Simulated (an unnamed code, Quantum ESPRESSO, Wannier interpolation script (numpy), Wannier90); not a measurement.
# Cr: intrinsic spin Hall effect, part 2 of 2

Wanted: a Wannier model of Cr with spin–orbit coupling and its spin Hall conductivity.

unnamed code; PBE, plane waves, spinors with spin–orbit coupling; Wannier interpolation.

So far. Step 2 (The state with spin–orbit coupling): The moments are lost. Step 3 (Wannier functions): The run wrote the overlaps, projections and energies for the next step.

## 4. Berry-phase sums

Level of this step: Wannier interpolation of PBE plane-wave DFT on spinors with spin-orbit coupling, norm-conserving fully relativistic potentials; rigid bands, intrinsic parts; majority spin along the axis (Wannier interpolation script (numpy)).

Now the model is summed over the zone. Several meshes show the convergence; the finer ones use the symmetry of the state to skip equivalent points.

A script picks the subspace from the projections, lowers the spread by a short descent, and takes spin and orbital operators from the orthonormalised projections. Pairs of states closer than 0.02 eV are damped in the spin and orbital sums (the key broadening serves the optics alone). Meshes are rounded to multiples of the Wannier mesh, and the results are averaged over the point group, which imposes its zeros and equalities. The tops of the windows are set anew from the energies on the Wannier mesh. Vectors are given as (σ_yz, σ_zx, σ_xy). The axis is that of the majority spin, which the programs print as a positive magnetization (up less down electrons); the magnetic moment of electrons points against their spin, so papers that count along it give the other sign.

Input file berry.in:

```
seed = w
model = projections
fermi_energy = 17.04573
temperature = 200
threads = 2
electrons = 12
meshes = 25 25 25  55 55 55  85 85 85
reduce_mesh = true
outer_window = 9.36 59.65
frozen_window = 9.36 20.05
subspace_iterations = 15
spread_steps = 150
start = atomic
broadening = 0.05
bands_file = bands.tsv
path = 0 0 0  0 1 0  0.5 0.5 0  0 0 0  0.5 0.5 0.5  0 1 0
check_window = 1.5
```

On the command line:

```sh
> python berry.py berry.in
```

Log:

```text
Wannier interpolation of Berry-phase quantities

 bands 86, functions 36, k-points 125 (5 5 5), neighbours 6
 states in the outer window: 58 to 66; frozen: 20 to 24
 subspace: Omega_I = 24.4388 A^2 after 15 iterations; least singular value of the projections 2.98e-02; spread descent 44 steps; share on the trial orbitals 0.9907
 total spread 39.5617 A^2
   n      centre (A)                     spread (A^2)
   1    0.0000    0.0000    0.0000     1.5128
   2    0.0000    0.0000    0.0000     1.5128
   3    1.4844    1.4844    1.4844     1.5128
   4    1.4844    1.4845    1.4844     1.5128
   5    0.0000    0.0000    0.0000     1.8067
   6    0.0000    0.0000    0.0000     1.8067
[...]
sums are averaged over 96 operations of the point group (48 with time reversal)
 Fermi level of the model for 12 electrons at 200 K: 17.0067 eV (-39 meV from the typed one)

 bands on the path within 1.5 eV of the Fermi level: miss against the run's own, r.m.s. 9.6 meV, largest 56 meV (1688 levels)
 model ready after 19 s

 anomalous Hall conductivity at the Fermi level (S/cm)
   mesh            T = 0: yz          zx          xy    |  T: yz          zx          xy       seconds   points summed
   25   25   25          0.0         0.0         0.0  |         0.0         0.0         0.0      22.7     15625
   55   55   55          0.0         0.0         0.0  |         0.0         0.0         0.0      10.3      7000
   85   85   85          0.0         0.0         0.0  |         0.0         0.0         0.0      30.0     20625
 mesh 25 25 25: spin Hall z:xy x:yz y:zx    -166.9    -166.9    -166.9; orbital    4583.2    4583.2    4583.2; Nernst   0.000   0.000   0.000
 mesh 55 55 55: spin Hall z:xy x:yz y:zx    -165.0    -165.0    -165.0; orbital    4579.4    4579.4    4579.4; Nernst   0.000   0.000   0.000
 mesh 85 85 85: spin Hall z:xy x:yz y:zx    -170.7    -170.7    -170.7; orbital    4580.9    4580.9    4580.9; Nernst   0.000   0.000   0.000
 largest part removed by the averaging on the shifted mesh 25 25 25 (noise of model and mesh): ahc 0, shc 8, ohc 31

 at the Fermi level, T = 200 K: states below 11.999, density of states 1.484 /eV a cell
[...]
plasma energies xx yy zz (eV):    6.099    6.099    6.099
[...]
spin Hall conductivity ((hbar/e) S/cm); rows current, columns field
   x         0.0        0.0        0.0
             0.0        0.0     -170.7
             0.0      170.7        0.0
   y         0.0        0.0      170.7
             0.0        0.0        0.0
          -170.7        0.0        0.0
   z         0.0     -170.7        0.0
           170.7        0.0        0.0
             0.0        0.0        0.0
 orbital (atom-centred) Hall conductivity ((hbar/e) S/cm); rows current, columns field
   x         0.0        0.0        0.0
             0.0        0.0     4580.9
             0.0    -4580.9        0.0
   y         0.0        0.0    -4580.9
             0.0        0.0        0.0
          4580.9        0.0        0.0
   z         0.0     4580.9        0.0
         -4580.9        0.0        0.0
             0.0        0.0        0.0
[...]
done after 82 s
```

The job ended after 83 s (2 threads of Arm Neoverse V1, shared host; peak memory 0.6 GiB).

Counting electrons on the dense mesh moves the Fermi energy by -39 meV from the typed one; the mesh and smearing of the self-consistent run and the miss of the model all enter. All sums of the script use the moved value.

The model follows the run's bands within 1.5 eV of the Fermi energy to 9.6 meV r.m.s. and 56 meV at worst, inside the 50 and 400 meV that were set as limits.

Wannier model against the run's bands. The electronic bands at the labelled points (eV, zero at the Fermi level of the self-consistent run; # counts the bands kept):

```tsv
point	#11	#12	#13	#14	#15	#16	#17	#18
Γ	-0.78	-0.78	0.95	0.95	0.95	0.95	2.03	2.03
0.47 of the way	-0.48	-0.48	-0.29	-0.29	-0.25	-0.25	0.41	0.41
H	-0.78	-0.78	0.95	0.95	0.95	0.95	2.03	2.03
0.47 of the way	-0.25	-0.25	0.36	0.36	0.44	0.44	0.66	0.66
N	0.78	0.78	0.93	0.93	0.93	0.93	1.19	1.19
0.53 of the way	-0.25	-0.25	0.36	0.36	0.44	0.44	0.66	0.66
Γ	-0.78	-0.78	0.95	0.95	0.95	0.95	2.03	2.03
0.53 of the way	-1.88	-1.88	0.96	0.96	1.00	1.00	1.20	1.20
P	-2.10	-2.10	1.26	1.26	1.26	1.26	1.26	1.26
0.53 of the way	-1.59	-1.59	0.90	0.90	0.94	0.94	1.29	1.29
H	-0.78	-0.78	0.95	0.95	0.95	0.95	2.03	2.03
```

The same for DFT:

```tsv
point	#11	#12	#13	#14	#15	#16	#17	#18
Γ	-0.78	-0.78	0.95	0.95	0.95	0.95	2.03	2.03
H	-0.78	-0.78	0.95	0.95	0.95	0.95	2.03	2.03
N	0.72	0.72	0.92	0.92	0.92	0.92	1.22	1.22
Γ	-0.78	-0.78	0.95	0.95	0.95	0.95	2.03	2.03
P	-2.11	-2.11	1.27	1.27	1.27	1.27	1.27	1.27
H	-0.78	-0.78	0.95	0.95	0.95	0.95	2.03	2.03
```

On the meshes from coarse to fine the spin Hall component z:xy at 200 K reads -167, -165 and -171 (hbar/e) S/cm. The last step changes it by about 3 %.

T = 200 K, mesh [85, 85, 85]. Table of spin Hall conductivity, z:xy = x:yz = y:zx by shift of the Fermi energy, zero at the neutral filling:

```tsv
shift of the Fermi energy (eV)	spin Hall conductivity, z:xy = x:yz = y:zx ((hbar/e) S/cm)
-1.50	-170
-1.40	-475
-1.30	-207
-1.20	-109
-1.10	-79.4
-1.00	-76.7
-0.90	-120
-0.80	-262
-0.65	-227
-0.55	-268
-0.45	-245
-0.35	-226
-0.25	-212
-0.15	-192
-0.05	-177
0.00	-171
0.05	-165
0.15	-155
0.25	-149
0.35	-137
0.45	-129
0.55	-120
0.65	-104
0.80	-80.8
0.90	186
1.00	210
1.10	422
1.20	151
1.30	81.4
1.40	92.3
1.50	120
```

## 5. By hand

The volume an atom is 13.08 Å³, and its cube root, d = 2.36 Å, serves as a length scale. One conductance quantum over that length gives (e²/h)/d = 3.874×10⁻⁵ S / 2.36×10⁻⁸ cm = 1642 S/cm. The computed -171 (ħ/e) × S/cm is -0.10 of that. For a sample with a resistivity of 50 μΩ cm (σ = 2×10⁴ S/cm, a value assumed for the example) the spin Hall angle, θ = (2e/ħ) σ_s/σ, would be 2 × -171/20000 = -1.7 %; authors who leave out the factor 2 quote half of that.

## 6. Summary of results

```json
{"state": "non-magnetic", "spin Hall conductivity z:xy (spin:current,field) at 200 K": "-171 (hbar/e) S/cm", "Wannier functions": "36, miss along the path 9.6 meV r.m.s. near the Fermi energy"}
```

In words: The spin Hall conductivity z:xy is -171 (hbar/e) S/cm. Within ±1.0 eV this spin Hall component is largest in size, about -268, with the Fermi energy shifted by -0.55 eV, and it changes sign in that range; away from zero shift the mesh wasn't checked. Along the transition series the intrinsic spin Hall conductivity tends to be negative up to about seven s and d electrons an atom and positive beyond, following the sign of L·S. This crystal has 6, and its sign follows the trend. Only the intrinsic part is computed; wherever there are carriers, scattering adds side-jump and skew parts of either sign. The typed moments were lost or fell under 0.15 μB, so the values are those of a state taken as non-magnetic.

[Logs and program files are shortened in this print: banners, set-up blocks, solver, clock and traceback lines can be left out without a mark of their own.]

[Logs are printed without paths, hosts, clocks, repeated set-up lines and the standing remarks that a program may print on its own settings, such as how far it seeks lower states.]

[Hosts, paths, dates, database ids (printed as entryN), source tags and the programs' standing remarks are cut or masked in the printed files.]

[Where a cell is said to come from a database of computed structures, the database is the Materials Project.]

[Lattice constants of own cells that a recipe calls measured were typed without a cited source.]

[This study's Quantum ESPRESSO runs used version 7.5.]
